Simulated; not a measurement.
# CaMoO4 (I4_1/a): the host for defect calculations

Aim: the runs on the perfect crystal CaMoO4 (I4_1/a) that a defect calculation needs first.

Method: plane-wave PAW DFT, PBEsol; relaxation of the host's cell and atoms; PAW set soft_1, in the first sound run; inputs show where later runs differ.

**1. The structure**

Symmetry: I4_1/a, No. 88, tetragonal system. The conventional cell has a = 5.230 Å, b = 5.230 Å, c = 11.378 Å, α = 90.00°, β = 90.00°, γ = 90.00°. Ca has 8 O at 2.44 to 2.47 Å nearest. Mo has 4 O at 1.78 Å nearest. Nearest to O lie 1 Mo at 1.78 Å and 2 Ca at 2.44 to 2.47 Å. Farther neighbours and most contacts between anions are not listed.

**2. Host cell relaxation**

Lattice and positions are set free, within the symmetry that the program keeps.

Input file cell/input.yaml:

```yaml
crystal:
  lattice:
    - [-2.6149216, 2.6149216, 5.6892469]
    - [2.6149216, -2.6149216, 5.6892469]
    - [2.6149216, 2.6149216, -5.6892469]
  atoms:
    - { symbol: Ca, position: [0.5, 0.5, 0.0] }
    - { symbol: Ca, position: [0.25, 0.75, 0.5] }
    - { symbol: Mo, position: [0.0, 0.0, 0.0] }
    - { symbol: Mo, position: [0.75, 0.25, 0.5] }
    - { symbol: O, position: [0.15658977, 0.76446764, 0.09137535] }
    - { symbol: O, position: [0.81521442, 0.40658977, 0.89212213] }
    - { symbol: O, position: [0.51446764, 0.92309229, 0.10787787] }
    - { symbol: O, position: [0.67309229, 0.06521442, 0.90862465] }
    - { symbol: O, position: [0.07690771, 0.18478558, 0.59137535] }
    - { symbol: O, position: [0.23553236, 0.32690771, 0.39212213] }
    - { symbol: O, position: [0.59341023, 0.48553236, 0.40862465] }
    - { symbol: O, position: [0.93478558, 0.84341023, 0.60787787] }
basis:
  ecutwfc: 420
  xc_grid: 2
hamiltonian:
  xc: pbesol
  pseudopotentials: { kind: paw, paw: { folder: soft_1 }, xc_functional: pbe }
kpoints:
  mp_grid: { grid: [8, 8, 8] }
scf:
  occupations: { method: fixed }
  max_iter: 100
relax:
  f_tol: 0.005
  max_steps: 60
  cell: {}
output:
  forces: true
  stress: true
checkpoint:
  write: "../cell.run"
  compress: false
  write_wavefunctions: false
  write_every: 100000
```

Launch:

```console
$ dft run input.yaml --threads 8 --pin off --max-ram 17899MiB --backend cpu --events-out ev --progress --plain --runs-dir out
```

Numbers of over 12 decimals in the logs are rounded to 6 here.

The log of the run:

```text
[... repeated set-up lines and file paths are left out, and long positions are rounded to six places ...]
Engine: dft, aarch64-unknown-linux-gnu
Pseudopotentials: kind: paw
Pseudopotential: Ca, paw, valence charge 10, recommended cutoff 420 eV (normal), soft_1/Ca.paw
Pseudopotential: Mo, paw, valence charge 14, recommended cutoff 420 eV (normal), soft_1/Mo.paw
Pseudopotential: O, paw, valence charge 6, recommended cutoff 420 eV (normal), soft_1/O.paw
Functional definition: PBEsol
  exchange = pbesol_x
  correlation = pbesol_c
Crystal: 12 atoms, lattice volume = 155.608 Å³
Basis set: ecut = 420 eV, 3043 PW (Γ), exchange–correlation on 96×96×96 points (8 copies of the dense FFT grid, shifted against one another)
Bands: 60, of which v1, the nominal top of the filled ones, is band 48 counted from 1 (47 counted from 0)
Symmetry: 8 space group operations
Space group: I41/a (ITA 88), of the structure as read, at distance tolerance 5.4e-5 Å
k-points: 78 of 512
Non-local potential: Ca, projectors of the file, l = 0: 3, l = 1: 2, l = 2: 2
Non-local potential: Mo, projectors of the file, l = 0: 3, l = 1: 2, l = 2: 2, l = 3: 1
Non-local potential: O, projectors of the file, l = 0: 2, l = 1: 2, l = 2: 1
PAW form: soft (Blöchl's): semilocal exchange-correlation on the pseudo side does not see the compensation charge
PAW frozen core: Ca, regenerated for the run's functional, and the local potential with it (the file was generated under x = pbe(κ = 0.804, μ = 0.219515), c = pbe(β = 0.066725))
PAW frozen core: Mo, regenerated for the run's functional, and the local potential with it (the file was generated under x = pbe(κ = 0.804, μ = 0.219515), c = pbe(β = 0.066725))
PAW frozen core: O, regenerated for the run's functional, and the local potential with it (the file was generated under x = pbe(κ = 0.804, μ = 0.219515), c = pbe(β = 0.066725))
PAW one-centre angular grid: Ca, 110 points (default); XC on 64 Gauss nodes
PAW one-centre angular grid: Mo, 590 points (default); XC on 64 Gauss nodes
PAW one-centre angular grid: O, 110 points (default); XC on 64 Gauss nodes
Initial density: superposition of atomic densities (chi_scale 0.1, normalization cell, long waves kept (reshape's long-wave potential 0.03 eV rms))
Initial wavefunctions: pseudopotential atomic-orbital guess
Functional: x = pbesol(κ = 0.804, μ = 0.123457), c = pbesol(β = 0.046)
SCF iter   1: F=—  HF=-17890.077246 eV  |F-HF|=—  |Δ(HF+E_count)|=         —  Δρ=1.15e-1  dr2=4.23e1  ethr=3.10e-3  ⟨swp⟩=6.9  Hψ=19655  notcnv=0  defer=683
preconditioner: auto → Resta (q_TF=auto, 2.517 Å⁻¹)  ε∞=4.5  [insulator: Δε(μ)=4.058 eV  Ē_g=13.831 eV  n_scr=36 (ndim 8)  ℏωp=26.0 eV  f_vac=0.000  ε∞_Penn≈4.5]
SCF iter   2: F=—  HF=-17881.012708 eV  |F-HF|=—  |Δ(HF+E_count)|=    9.06e0  Δρ=5.80e-2  dr2=4.13e0  ethr=3.10e-3  ⟨swp⟩=5.5  Hψ=13709  notcnv=0  defer=678
SCF iter   3: F=—  HF=-17880.152177 eV  |F-HF|=—  |Δ(HF+E_count)|=   8.61e-1  Δρ=2.33e-2  dr2=1.27e0  ethr=3.10e-3  ⟨swp⟩=2.8  Hψ=7069  notcnv=0  defer=344
automatic band count: iteration 3 solves 56 bands in place of 60: the levels show a gap, and the empty bands left out lie too high to hold charge; the band table lists the bands solved (type scf.n_extra_bands for more)
SCF iter   4: F=—  HF=-17879.894858 eV  |F-HF|=—  |Δ(HF+E_count)|=   2.57e-1  Δρ=9.36e-3  dr2=1.52e-1  ethr=1.33e-3  ⟨swp⟩=3.1  Hψ=6853  notcnv=0  defer=431
SCF iter   5: F=—  HF=-17879.870214 eV  |F-HF|=—  |Δ(HF+E_count)|=   2.46e-2  Δρ=2.47e-3  dr2=1.39e-2  ethr=1.59e-4  ⟨swp⟩=3.3  Hψ=7539  notcnv=0  defer=467
SCF iter   6: F=—  HF=-17879.872041 eV  |F-HF|=—  |Δ(HF+E_count)|=   1.83e-3  Δρ=9.08e-4  dr2=2.27e-3  ethr=1.45e-5  ⟨swp⟩=3.0  Hψ=6234  notcnv=0  defer=468
SCF iter   7: F=—  HF=-17879.872043 eV  |F-HF|=—  |Δ(HF+E_count)|=   1.24e-6  Δρ=3.93e-4  dr2=3.83e-4  ethr=2.36e-6  ⟨swp⟩=2.0  Hψ=6080  notcnv=0  defer=468
SCF iter   8: F=—  HF=-17879.872073 eV  |F-HF|=—  |Δ(HF+E_count)|=   3.06e-5  Δρ=5.45e-5  dr2=6.37e-6  ethr=3.99e-7  ⟨swp⟩=2.5  Hψ=7227  notcnv=0  defer=454
SCF iter   9: F=—  HF=-17879.872004 eV  |F-HF|=—  |Δ(HF+E_count)|=   6.90e-5  Δρ=9.37e-6  dr2=1.79e-7  ethr=6.64e-9  ⟨swp⟩=2.0  Hψ=6154  notcnv=0  defer=360
SCF iter  10: F=-17879.872004 eV  HF=-17879.872004 eV  |F-HF|=1.21e-9  |Δ(HF+E_count)|=   1.11e-7  Δρ=1.44e-6  dr2=2.82e-9  ethr=1.04e-10  ⟨swp⟩=4.0  Hψ=14619  notcnv=0
SCF 1 converged in 10 iterations: F = -17879.872004 eV  dr2 = 2.82e-9
  greatest PAW one-centre occupation: 0.999 electrons in one spin orbital (limit 2), on the Mo atom at site 3 (counted from 0), in its partial waves of l = 0
relax step   1: F+E_penalty+E_count = -17879.87200434 eV  Δ(F+E_penalty+E_count) = +0.000e0 eV  max|allowed force component| = 1.119e-1 eV/Å  Δτ_max = 0.0000 Å  P = -0.800 GPa  Ω = 155.608 Å³  (10 SCF iters, dr2 threshold 1.00e-7 eV, accepted)
[... the SCF cycles and remarks between the steps are left out from here to the last step ...]
relax step   2: F+E_penalty+E_count = -17879.88823822 eV  Δ(F+E_penalty+E_count) = -1.623e-2 eV  max|allowed force component| = 1.955e-2 eV/Å  Δτ_max = 0.0135 Å  P = +0.293 GPa  Ω = 152.921 Å³  energy of the carried Pulay correction = +6.365e-3 eV  (6 SCF iters, dr2 threshold 1.20e-6 eV, accepted)
relax step   3: F+E_penalty+E_count = -17879.88902814 eV  Δ(F+E_penalty+E_count) = -7.899e-4 eV  max|allowed force component| = 7.570e-3 eV/Å  Δτ_max = 0.0094 Å  P = +0.045 GPa  Ω = 153.231 Å³  energy of the carried Pulay correction = +5.625e-3 eV  (5 SCF iters, dr2 threshold 3.77e-7 eV, accepted)
relax step   4: F+E_penalty+E_count = -17879.88896609 eV  Δ(F+E_penalty+E_count) = +6.205e-5 eV  max|allowed force component| = 2.247e-3 eV/Å  Δτ_max = 0.0004 Å  P = -0.017 GPa  Ω = 153.261 Å³  energy of the carried Pulay correction = +5.552e-3 eV  (5 SCF iters, dr2 threshold 7.56e-9 eV, accepted)
relax step   5: F+E_penalty+E_count = -17879.88387513 eV  Δ(F+E_penalty+E_count) = +5.091e-3 eV  max|allowed force component| = 2.316e-3 eV/Å  Δτ_max = 0.0000 Å  P = -0.082 GPa  Ω = 153.261 Å³  stress off target by 8.32e-2 GPa  SCF on the basis re-selected at this cell (its energy is not comparable with the rows above)  (5 SCF iters)
relax step   6: F+E_penalty+E_count = -17879.88419578 eV  Δ(F+E_penalty+E_count) = -3.207e-4 eV  max|allowed force component| = 5.758e-4 eV/Å  Δτ_max = 0.0006 Å  P = -0.005 GPa  Ω = 153.140 Å³  energy of the carried Pulay correction = +2.899e-4 eV  (5 SCF iters, dr2 threshold 1.73e-8 eV, accepted)
iter 1 solved again at ethr=1.69e-7 eV; its pass at ethr=3.10e-3 eV (dr2=1.63e-4 eV) is discarded
SCF iter   1: F=—  HF=-17879.884019 eV  |F-HF|=—  |Δ(HF+E_count)|=         —  Δρ=4.94e-6  dr2=1.55e-8  ethr=1.69e-7  ⟨swp⟩=3.0  Hψ=26624  notcnv=0  defer=780
eigensolver tolerance schedule: the retry pair's looser diagonalisation over-reported the residual by 10510.88 of it (diagonalisation noise at 1.35 of the residual, at the tolerance the schedule requests for it); [...]
SCF iter   2: F=—  HF=-17879.883957 eV  |F-HF|=—  |Δ(HF+E_count)|=   6.15e-5  Δρ=2.82e-6  dr2=9.49e-9  ethr=1.61e-11  ⟨swp⟩=3.1  Hψ=10419  notcnv=0  defer=732
SCF iter   3: F=—  HF=-17879.883957 eV  |F-HF|=—  |Δ(HF+E_count)|=   3.67e-9  Δρ=1.51e-6  dr2=3.94e-9  ethr=9.89e-12  ⟨swp⟩=2.2  Hψ=5652  notcnv=0  defer=732
SCF iter   4: F=—  HF=-17879.883957 eV  |F-HF|=—  |Δ(HF+E_count)|=   1.19e-9  Δρ=6.33e-7  dr2=3.92e-10  ethr=4.10e-12  ⟨swp⟩=2.0  Hψ=5839  notcnv=0  defer=732
SCF iter   5: F=—  HF=-17879.883957 eV  |F-HF|=—  |Δ(HF+E_count)|=  2.91e-11  Δρ=3.11e-7  dr2=1.29e-10  ethr=1.00e-12  ⟨swp⟩=4.0  Hψ=14352  notcnv=0
SCF iter   6: F=-17879.883957 eV  HF=-17879.883957 eV  |F-HF|=1.46e-11  |Δ(HF+E_count)|=  1.46e-11  Δρ=6.24e-8  dr2=4.58e-12  ethr=1.00e-12  ⟨swp⟩=4.0  Hψ=13019  notcnv=0
SCF 7 converged in 6 iterations: F = -17879.883957 eV  dr2 = 4.58e-12
relax step   7: F+E_penalty+E_count = -17879.88395714 eV  Δ(F+E_penalty+E_count) = +2.386e-4 eV  max|allowed force component| = 5.748e-4 eV/Å  Δτ_max = 0.0000 Å  P = -0.006 GPa  Ω = 153.140 Å³  stress off target by 7.34e-3 GPa  SCF on the basis re-selected at this cell (its energy is not comparable with the rows above)  (6 SCF iters)
basis re-selected at this cell: Δ(F+E_penalty+E_count) = +2.386e-4 eV, ΔP = -0.002 GPa vs the last step (what re-selecting the basis moved, of the pressure what is left beyond the Pulay correction that the steps carried, after the strain that the cell walked [...]
SCF converged after 6 iterations
Free energy (F): -17879.883957 eV
Harris-Foulkes:  -17879.883957 eV  (|F-HF|=1.46e-11)
Internal energy: -17879.883957 eV  (E = F + TS)
E sigma→0 (E₀):  -17879.883957 eV
Fermi energy:    7.088232 eV
--- Per-component energies (eV) ---
  E_band       = -726.418651
  E_kinetic    = 2693.021123
  E_local      = -6676.145586  (includes V_loc(G=0)·N_el)
  E_nonlocal   = 896.205769
  E_hartree    = 2322.516637
  E_xc         = -1167.556815
  E_vxc        = -1477.614589  (∫ρ·V_xc dr)
  E_paw        = -9246.637979  (= ΣΔE_a)
  E_vpaw       = -806.924756  (= ΣTr[D̂ρ^β])
  E_aug_tail   = 0.006212  (compensation charges beyond the density's cutoff)
  E_ewald      = -6702.231809
  E_core_change = 0.938492  (= ΣΔE_core)
  E_smearing   = -0.000000  (= −TS)
  E_closure    = -0.000000  (closes the sum)
  Σ components = -17879.883957   (vs F -17879.883957, Δ=0.00e0)
--- Forces (eV/Å), atoms counted from 1 ---
  atom   1  Ca    -0.00000000     0.00000000     0.00000000
  atom   2  Ca     0.00000000     0.00000000     0.00000000
  atom   3  Mo     0.00000000     0.00000000     0.00000000
  atom   4  Mo     0.00000000    -0.00000000     0.00000000
  atom   5  O     -0.00057477     0.00002190     0.00051258
  atom   6  O      0.00002190     0.00057477     0.00051258
  atom   7  O     -0.00002190    -0.00057477     0.00051258
  atom   8  O      0.00057477    -0.00002190     0.00051258
  atom   9  O     -0.00057477     0.00002190    -0.00051258
  atom  10  O      0.00002190     0.00057477    -0.00051258
  atom  11  O      0.00057477    -0.00002190    -0.00051258
  atom  12  O     -0.00002190    -0.00057477    -0.00051258
  max |Σ_I F_I| component: 9.76e-19 eV/Å
--- Stress (GPa, compression-positive) ---
       -0.007342       0.000000       0.000000
       -0.000000      -0.007342       0.000000
       -0.000000       0.000000      -0.004386
  P = ⅓ Tr σ = -0.0064 GPa (-0.064 kbar)
--- Relaxed structure (5 steps of the walk, 5 accepted, 2 SCFs on fresh bases) ---
  F+E_penalty+E_count = -17879.88395714 eV   max|allowed force component| = 5.748e-4 eV/Å   (the final SCF, on the basis selected at the relaxed cell)
  cell:  # Å, volume = 153.1396 Å³
    - [-2.602485, 2.602485, 5.652636]
    - [2.602485, -2.602485, 5.652636]
    - [2.602485, 2.602485, -5.652636]
  atoms:
    - { symbol: Ca, position: [0.5, 0.5, 0] }
    - { symbol: Ca, position: [0.250000, 0.75, 0.5] }
    - { symbol: Mo, position: [0, 0, 0] }
    - { symbol: Mo, position: [0.75, 0.250000, 0.5] }
    - { symbol: O, position: [0.157466, 0.762589, 0.091230] }
    - { symbol: O, position: [0.816236, 0.407466, 0.894876] }
    - { symbol: O, position: [0.512589, 0.921360, 0.105124] }
    - { symbol: O, position: [0.671360, 0.066236, 0.908770] }
    - { symbol: O, position: [0.078640, 0.183764, 0.591230] }
    - { symbol: O, position: [0.237411, 0.328640, 0.394876] }
    - { symbol: O, position: [0.592534, 0.487411, 0.408770] }
    - { symbol: O, position: [0.933764, 0.842534, 0.605124] }
```

The job ended after 40 s (8 threads of Arm Neoverse V1, shared host; peak memory 1.1 GiB).

Relaxation path:

| step | energy less that of the first step (eV) | largest force component (eV/Å) | pressure (GPa) | volume (Å³) |
| --- | --- | --- | --- | --- |
| 1 | 0.0000 | 0.1119 | -0.80 | 155.61 |
| 2 | -0.0162 | 0.0195 | 0.29 | 152.92 |
| 3 | -0.0170 | 0.0076 | 0.05 | 153.23 |
| 4 | -0.0170 | 0.0022 | -0.02 | 153.26 |
| 5 | -0.0119 | 0.0023 | -0.08 | 153.26 |
| 6 | -0.0122 | 0.0006 | 0.00 | 153.14 |
| 7* | -0.0120 | 0.0006 | -0.01 | 153.14 |

Relaxation steps marked * repeat the geometry before them on a plane-wave basis chosen anew for their cell, so energy and pressure can jump there. The log counts 2 steps on a newly chosen plane-wave basis, not all of them marked here; energy and pressure can jump at such steps.

Forces are held to the 8 operations that the run works with; a distortion that breaks them can't arise in this run.

| conventional cell, symmetrised | before | after | change |
| --- | --- | --- | --- |
| a (Å) | 5.230 | 5.205 | -0.5 % |
| b (Å) | 5.230 | 5.205 | -0.5 % |
| c (Å) | 11.378 | 11.305 | -0.6 % |
| volume (Å³/atom) | 12.97 | 12.76 | -1.6 % |

The atoms that moved most (Å, as changes of fractional coordinates times the final cell):

| atom | dx | dy | dz | length |
| --- | --- | --- | --- | --- |
| O9 | -0.008 | 0.007 | 0.005 | 0.011 |
| O8 | 0.008 | -0.007 | -0.005 | 0.011 |
| O10 | 0.007 | 0.008 | 0.005 | 0.011 |
| O11 | 0.008 | -0.007 | 0.005 | 0.011 |
| O6 | 0.007 | 0.008 | -0.005 | 0.011 |
| O12 | -0.007 | -0.008 | 0.005 | 0.011 |
| O5 | -0.008 | 0.007 | -0.005 | 0.011 |
| O7 | -0.007 | -0.008 | -0.005 | 0.011 |

This step gave:

* pressure: -0.006357 GPa

The relaxation ends with a largest force component of 5.7e-4 eV/Å and a pressure of -0.01 GPa.

(Continued in part 2 of 3.)

[Logs are printed without paths, hosts, clocks, repeated set-up lines and the standing remarks that a program may print on its own settings, such as how far it seeks lower states.]

[Hosts, paths, dates, database ids (printed as entryN), source tags and the programs' standing remarks are cut or masked in the printed files.]

[Runs of the host that timed out are not shown.]

[For some hosts the program warned that the k-mesh of the response run may be too coarse for force constants and the static dielectric constant; such warnings are not always shown.]
